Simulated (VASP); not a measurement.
# Band gap of cubic boron arsenide in an r²SCAN hybrid with the exchange share 1/ε∞

Cubic boron arsenide, BAs in the zinc-blende structure, is a semiconductor of very high thermal conductivity. Whether it can also serve as the active material of a device depends on its gap, which sets the intrinsic carrier density and the onset of optical absorption. Semilocal functionals usually give gaps that are too small, and a hybrid functional widens them at a much higher cost. We ask what gap a hybrid built on r²SCAN gives when its share of exact exchange is $1/\varepsilon_\infty$, using only the r²SCAN gap and a hybrid built on PBE, and how near this estimate comes to the self-consistent hybrid calculation.

## The line from semilocal to exact exchange

The static GW approximation (COHSEX) contains a screened exchange term. At long range the screened interaction is the bare one divided by $\varepsilon_\infty$, which suggests the share

$$\alpha = \frac{1}{\varepsilon_\infty}.$$

A global hybrid uses this share at all distances. That is an approximation, since screening is incomplete at short range. Its exchange-correlation energy is

$$E_{xc}(\alpha) = \alpha E_x^{\text{exact}} + (1-\alpha)E_x^{\text{sl}} + E_c^{\text{sl}},$$

where "sl" marks the semilocal parts. For fixed orbitals the one-electron energies are linear in $\alpha$, and so is the gap. Relaxation of the orbitals bends the line slightly, and we neglect this.

At $\alpha=1$ the semilocal exchange has gone. Hybrids on PBE and on r²SCAN then differ only in their correlation parts, and we give both the same end point $E_1$. The PBE line, fixed by its gaps at zero and at $\alpha_P$, supplies it:

$$S_{PBE}=\frac{E_{PBE}(\alpha_P)-E_{PBE}}{\alpha_P},\qquad E_1=E_{PBE}+S_{PBE}.$$

The r²SCAN line starts at $E_r$ and runs to the same end:

$$E_r(\alpha)=E_r+\alpha\,(E_1-E_r).$$

Its slope is smaller than that of PBE by the head start $E_r-E_{PBE}$.

## The numbers for BAs

| quantity | symbol | value | unit | origin |
| --- | --- | --- | --- | --- |
| k-point mesh of the calculation | $\mathbf{k}$ | 5×5×5 | – | setting of the run |
| k meshes: PBE, r²SCAN, PBE hybrid | $\mathbf{k}'$ | 8×8×8; 8×8×8; 5×5×5 | – | settings of the runs |
| band edges (indirect gap): valence top, conduction bottom (fractional k) | $\mathbf{k}_v, \mathbf{k}_c$ | (0, 0, 0), (0.389, 0, 0.389) | – | computed [1] |
| PBE gap | $E_{PBE}$ | 1.174 | eV | computed [1] |
| share of exact exchange in the PBE hybrid | $\alpha_P$ | 0.25 | – | setting of the run |
| gap of that hybrid | $E_{PBE}(\alpha_P)$ | 2.550 | eV | computed [2] |
| r²SCAN gap (generalised Kohn-Sham) | $E_{r}$ | 1.371 | eV | computed [3] |
| share in the r²SCAN hybrid, set to 1/ε∞ of a field-response run | $\alpha$ | 0.102 | – | setting of the run |
| LDA gap without spin-orbit coupling | $E^{0}$ | 1.125 | eV | computed [4] |
| the same with it | $E^{SO}$ | 1.055 | eV | computed [5] |

[1] Computed: VASP 6.6.1, plane waves and PAW, Kohn-Sham DFT, PBE.

[2] Computed: VASP 6.6.1, plane waves and PAW, Kohn-Sham DFT, PBE0.

[3] Computed: VASP 6.6.1, plane waves and PAW, Kohn-Sham DFT, r2SCAN.

[4] Computed: VASP 6.6.1, plane waves and PAW, Kohn-Sham DFT, LDA.

[5] Computed: VASP 6.6.1, plane waves and PAW, Kohn-Sham DFT, LDA, spin-orbit coupling.

The gap is indirect, from the zone centre to a point on the line towards X. The share, as rounded in the table, corresponds to

$$\varepsilon_\infty=\frac{1}{0.102}=9.80.$$

The PBE line has the slope and end point

$$S_{PBE}=\frac{2.550-1.174}{0.25}\ \text{eV}=5.504\ \text{eV},$$

$$E_1=(1.174+5.504)\ \text{eV}=6.678\ \text{eV}.$$

The slope for r²SCAN and the predicted gap follow:

$$S_r=(6.678-1.371)\ \text{eV}=5.307\ \text{eV},$$

$$E_r(\alpha)=(1.371+0.102\times5.307)\ \text{eV}=1.912\ \text{eV}.$$

Two variants show what the head start does. With the PBE slope left uncorrected, the r²SCAN line would give

$$E_r'(\alpha)=(1.371+0.102\times5.504)\ \text{eV}=1.932\ \text{eV},$$

while the PBE hybrid at the same share gives

$$E_{PBE}(\alpha)=(1.174+0.102\times5.504)\ \text{eV}=1.735\ \text{eV}.$$

The head start is worth a share of exact exchange in the PBE hybrid of

$$\alpha_{eq}=\frac{1.371-1.174}{5.504}=0.036,$$

about a third of the share used here.

Spin-orbit coupling splits the valence top and lowers the gap. Taking the change from the LDA pair, we obtain the gap of the static lattice with this coupling included:

$$E_r^{SO}(\alpha)=(1.912+1.055-1.125)\ \text{eV}=1.842\ \text{eV}.$$

## Against the self-consistent hybrid

The reference is the r²SCAN hybrid itself, run with the same share and with relaxed orbitals, without spin-orbit coupling.

| quantity | by hand | reference | unit | hand value less reference |
| --- | --- | --- | --- | --- |
| predicted gap, against the self-consistent r²SCAN hybrid | 1.912 | 1.878 (a) | eV | +0.034 (+1.8 %) |
| with PBE's slope, same reference | 1.932 | 1.878 (a) | eV | +0.054 (+2.9 %) |

(a) Full calculation: VASP 6.6.1, plane waves and PAW, Kohn-Sham DFT, r2SCAN-EpsX.

The estimate is 0.034 eV too high. Most of the gap was already present in the r²SCAN input, so the fairer measure is the rise from the r²SCAN gap to the hybrid gap. The full calculation gives a rise of 1.878 − 1.371, or about 0.51 eV, and the estimate exceeds it by about 7 %.

The k meshes are one possible cause, because the PBE and r²SCAN runs use 8×8×8 points and the hybrids 5×5×5. If both semilocal gaps are shifted by $\delta$, the formulas above move the estimate by $(1-\alpha/\alpha_P)\,\delta$, or about $0.6\,\delta$. The whole miss would need a $\delta$ of roughly 0.06 eV. The same estimate applied to the direct gap at the zone centre, a point that every mesh contains, is also too high by a few hundredths of an eV. The miss therefore does not come from how finely the conduction minimum is sampled. The slow convergence of unscreened exchange largely cancels, because both hybrids share a mesh.

Another possible cause is the common end point. An error in $E_1$ enters multiplied by $\alpha$, so an $E_1$ too high by about 0.3 eV would produce the full miss. Different correlation parts could plausibly do this; that attribution is a conjecture. A slight upward bend of the lines would act in the same direction, because the gap at a small share would then lie below the straight line drawn through the PBE data. The head-start correction moves the estimate the right way, but its 0.020 eV is too small to be a stringent test of the shared end point.

## From the static lattice to a measured gap

The value with spin-orbit coupling, 1.842 eV, belongs to a static lattice. Zero-point and thermal motion lower a measured gap, and exciton binding lowers an optical one further. Both effects have to be allowed for before a measured optical gap is set beside this value.

The choice of the share matters too. A semilocal calculation that makes the gap too small makes $\varepsilon_\infty$ too large and $\alpha$ too low. With a slope of about 5.3 eV, raising $\alpha$ by a tenth of its value widens the gap by roughly 0.05 eV.

## What the result says about BAs

BAs is a covalent crystal that screens strongly, so only about a tenth of the exact exchange survives at long range. This keeps the hybrid close to its semilocal starting point: nine tenths of the r²SCAN head start remain in the final gap, while errors in the distant end point are reduced tenfold. The short extrapolation works for this reason. In a weakly screening, wide-gap insulator the share would be larger, and the assumption of a common $E_1$ would carry much more weight.

Measured cost of this study's runs, whether or not they are used above (VASP, SCF and bands, BAs, 2 atoms, cutoff 370 eV), all on 4 MPI ranks of Intel Xeon Platinum 8375C at 2.90GHz (Ice Lake), shared host:

| level | k-mesh | wall time |
| --- | --- | --- |
| LDA | 8×8×8 | 5.8 s |
| PBE | 8×8×8 | 5.4 s |
| r2SCAN | 8×8×8 | 16 s |
| LDA, spin-orbit | 6×6×6 | 12 s |
| PBE0 | 5×5×5 | 85 s |
| – | 5×5×5 | 90 s |

[Starting structures of one or more of these runs were taken from the Crystallography Open Database.]
